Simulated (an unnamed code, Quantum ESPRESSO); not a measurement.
# CsH: vibrational entropy S against temperature, fitted and tested on a withheld row

System: CsH, 1 Cs and 1 H in the cell, space group Pm-3m. Cell as run: a = 3.637, b = 3.637, c = 3.637 Å, angles 90.0, 90.0, 90.0°, 2 atoms.

Method: DFT LDA, scalar-relativistic, plane waves, PseudoDojo norm-conserving pseudopotentials (Quantum ESPRESSO 7.5). Settings shared by all rows: cutoff 74 Ry, 6×6×6 k-mesh, fixed occupations, 2×2×2 q-mesh, acoustic sum rule “crystal”, DOS mesh 12×12×12. These are harmonic frequencies at zero temperature: anharmonic shifts and linewidths and thermal expansion are left out. Spin-orbit coupling is left out, which can matter for the heavy elements here. The unnamed code's log warns that force constants on this k mesh are to be taken as unconverged, an error that the frequencies of both programs share. The q mesh stands for a supercell only 7.3 Å across, so branches between the solved wavevectors are rough. The cutoff lies under the value recommended for these files.

Harmonic thermodynamic functions per atom, summed over the density of states scaled to three modes an atom; melting is ignored.

Computed values, one withheld:

```
temperature (K)  vibrational entropy S (J/mol-atom/K)
              0                                  0.00
             50                                  7.85
            100                                 15.37
            200                                 25.07
            300                                 32.47
            400                                 38.47
            500                                 43.43
            600                                 47.63
            700                                     ?
            800                                 54.45
            900                                 57.29
           1000                                 59.85
```

**Question.** Choose a law, fit it, and give the withheld vibrational entropy S (temperature = 700 K).

**Law.** At high temperature the harmonic entropy is S = 3R [ln(T/θ₀) + 1] + b/T², with kθ₀ the geometric mean of ħω, so S − 3R ln T is a straight line in 1/T² (3R = 24.943 J/(mol K), T in K). Only rows from 300 K up are used. In symbols, S − 3R ln T = c0 + c1 (10⁴/T²), with vibrational entropy S in J/mol-atom/K.

**Fit.** Least squares on 7 rows: the means are 0.0399084 for 10⁴/T² and -111.631 for S − 3R ln T; the sums about the means are Sxx = 0.00797109 and Sxy = 0.209947. So c1 = Sxy/Sxx = 26.3386 and c0 = -111.631 − c1 × 0.0399084 = -112.682.

```
temperature (K)    10⁴/T²  S − 3R ln T  computed     fit  computed − fit
            300   0.11111    -109.8017     32.47  32.516          -0.046
            400    0.0625    -110.9775     38.47  38.412           0.058
            500      0.04    -111.5835     43.43  43.385           0.045
            600  0.027778    -111.9312     47.63  47.611           0.019
            800  0.015625    -112.2869     54.45  54.466          -0.016
            900  0.012346    -112.3849     57.29  57.318          -0.028
           1000      0.01    -112.4529     59.85  59.884          -0.034
```

The intercept is 3R (1 − ln θ₀), so θ₀ = exp(1 − c0/3R) = 249 K, or 173 cm⁻¹.

**Prediction.** At temperature = 700 K, 10⁴/T² = 0.020408, the fit gives S − 3R ln T = -112.1445, so the law predicts 51.262 J/mol-atom/K. The computed value is 51.26 J/mol-atom/K, within one unit of its last digit of the prediction. The row lies between fitted rows, so this is an interpolation.

Wall times in the study that this comes from, which may hold more runs than are used here (LDA, CsH, 2 atoms, k-mesh 6×6×6, cutoff 74 Ry), on shared hosts:

| program | run | q-mesh | hardware | wall time |
| --- | --- | --- | --- | --- |
| Quantum ESPRESSO's pw.x | SCF | – | 2 MPI ranks of Arm Neoverse V2 | 5.6 s |
| Quantum ESPRESSO's ph.x | phonons by linear response | 2×2×2 | 2 MPI ranks of Arm Neoverse V2 | 3.9 min |
| Quantum ESPRESSO's matdyn.x | phonon density of states | 2×2×2 | 1 thread of Arm Neoverse V2 | 2.8 s |

Each time is that of one step. Some steps read the files of earlier runs, which need not all be listed here.

[Host names and launcher messages were left out of these logs when they were recorded.]

[Logs are printed without paths, hosts, clocks, repeated set-up lines and the standing remarks that a program may print on its own settings, such as how far it seeks lower states.]

[Hosts, paths, dates, database ids (printed as entryN), source tags and the programs' standing remarks are cut or masked in the printed files.]
